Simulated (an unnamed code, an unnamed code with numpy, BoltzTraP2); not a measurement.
# ZnO (zincite): Seebeck coefficient, 300 K against p-type doping, fitted and tested on a withheld row

System: ZnO (zincite), 2 Zn and 2 O in the cell, space group P6_3mc. Cell as run: a = 3.249, b = 3.249, c = 5.206 Å, angles 90.0, 90.0, 120.0°, 4 atoms. From the study “Carriers in ZnO (zincite)”.

Method: DFT LDA, scalar-relativistic, plane waves, PAW (unnamed code). Settings shared by all rows: cutoff 420 eV, Gaussian occupations. Semilocal functionals usually give gaps that are too small, and light masses that are too light along with them. The cell is held at the given size, where this functional leaves a pressure of -7.1 GPa; gaps, masses and elastic constants belong to that cell.

Boltzmann transport in rigid bands with a constant relaxation time, without phonon drag. Mean of the diagonal.

The table, with one value held back:

```csv
p-type doping (cm⁻³),"Seebeck coefficient, 300 K (μV/K)"
1.000e17,835.5
1.000e18,637.1
3.000e18,542.6
1.000e19,?
3.000e19,346.3
1.000e20,247.7
3.000e20,166.9
1.000e21,101.0
```

**Question.** Choose a law, fit it, and give the withheld Seebeck coefficient, 300 K (p-type doping = 1.000e19 cm⁻³).

**Law.** For a non-degenerate semiconductor the Seebeck coefficient moves by (k/e) ln 10 = 198 μV/K for each decade of carriers, a straight line in log10 n. Only rows with |S| over 200 μV/K (a picked bound, near the onset of degeneracy) and past any maximum of |S| are used. In symbols, S = c0 + c1 log10 n, with Seebeck coefficient, 300 K in μV/K.

**Fit.** Least squares on 5 rows: the means are 18.5908 for log10 n and 521.84 for the value; the sums about the means are Sxx = 5.66383 and Sxy = -1111.31. So c1 = Sxy/Sxx = -196.212 and c0 = 521.84 − c1 × 18.5908 = 4169.57.

```csv
p-type doping (cm⁻³),log10 n,computed,fit,computed − fit
1.000e17,17,835.5,833.97,1.53
1.000e18,18,637.1,637.75,-0.65
3.000e18,18.477,542.6,544.16,-1.56
3.000e19,19.477,346.3,347.95,-1.65
1.000e20,20,247.7,245.33,2.37
```

The slope is -196 μV/K a decade, 99 % of the non-degenerate 198.

**Prediction.** At p-type doping = 1.000e19 cm⁻³, log10 n = 19, so the law predicts 441.54 μV/K. The computed value is 439.4 μV/K, 2.14 below the prediction (0.5 % of it). The row lies between fitted rows, so this is an interpolation. The miss is 1.3 times the rms residual of the fit, 1.65.

Wall times in the study that this comes from, which may hold more runs than are used here (unnamed code, LDA, ZnO, 4 atoms, cutoff 420 eV), all on 4 threads of Arm Neoverse V2, shared host:

| run | k-mesh | dense mesh | wall time |
| --- | --- | --- | --- |
| SCF | 6×6×4 | – | 0.65 s |
| relaxation of atoms | 9×9×6 | – | 5.2 s |
| SCF, dense-mesh levels and bands, from a saved state | 9×9×6 | 24×24×12 | 10 s |
| SCF and states at listed k-points, from a saved state | 9×9×6 | – | 3.4 s |

[Launcher and loader lines and one remark on files are left out of these logs.]

[Logs are printed without paths, hosts, clocks, repeated set-up lines and the standing remarks that a program may print on its own settings, such as how far it seeks lower states.]

[Hosts, paths, dates, database ids (printed as entryN), source tags and the programs' standing remarks are cut or masked in the printed files.]
